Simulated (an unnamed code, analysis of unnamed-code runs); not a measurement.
# Calculated records

Some values are withheld and marked by numbers in brackets.

## Vibrations at Li_i in Li2ZnCl4 (Fd-3m)

The cell holds 57 atoms: 17 Li, 8 Zn and 32 Cl. Its edges and angles: a = 10.232 Å, b = 10.232 Å, c = 10.232 Å, α = 90.0°, β = 90.0°, γ = 90.0°. It derives from Li2ZnCl4 (space group Fd-3m). Nearest the centre at fractional (0.125, 0.409, 0.341): Li57 at 0.67 Å, Cl46 at 2.26 Å, Cl49 at 2.34 Å, Zn18 at 2.51 Å, Cl31 at 2.62 Å, Cl33 at 2.72 Å, Cl41 at 2.93 Å, Zn21 at 2.93 Å. The cell carries charge −1.

| Property | Result |
| --- | --- |
| method | plane-wave PAW DFT, PBEsol; finite-displacement force constants among the atoms nearest to a defect, the others at rest; PAW set soft_1 |
| program | unnamed code |
| settings | cutoff 420 eV, 1×1×1 k-mesh, smearing width 0.01 eV, host energy dense -1134.41 eV/atom, host miss at planned k 0.00644453 eV/atom, planned k 1x1x1 Gamma-centred, sites displaced 12, PAW set soft 1, cell from the host's, relaxed in a run of its own |
| cost | 1 run, 6.6 min in all on 4 threads of Arm Neoverse V2, shared host (the runs of this entry) |
| notes | The cell carries charge −1 in a uniform background. One k-point samples the zone, so gaps and level spacings can miss the band edges. Limits: harmonic modes at zero temperature, the far atoms held, one cell of 57 atoms sampled at the zone centre, and PBEsol’s own bond lengths, which move frequencies by a few per cent. |
| atoms displaced | 12 |
| highest modes | 369, 362, 354, 344 cm⁻¹ |
| highest mode lies on | [1] |

Fill in the bracketed values.

[1] highest mode lies on (Li_i (4-fold void)): 3 Li atoms, share 0.87. The highest mode among the displaced atoms lies at 369 cm⁻¹, with a share of 0.87 on 3 Li atoms.

[Hosts, paths, dates, database ids (printed as entryN), source tags and the programs' standing remarks are cut or masked in the printed files.]
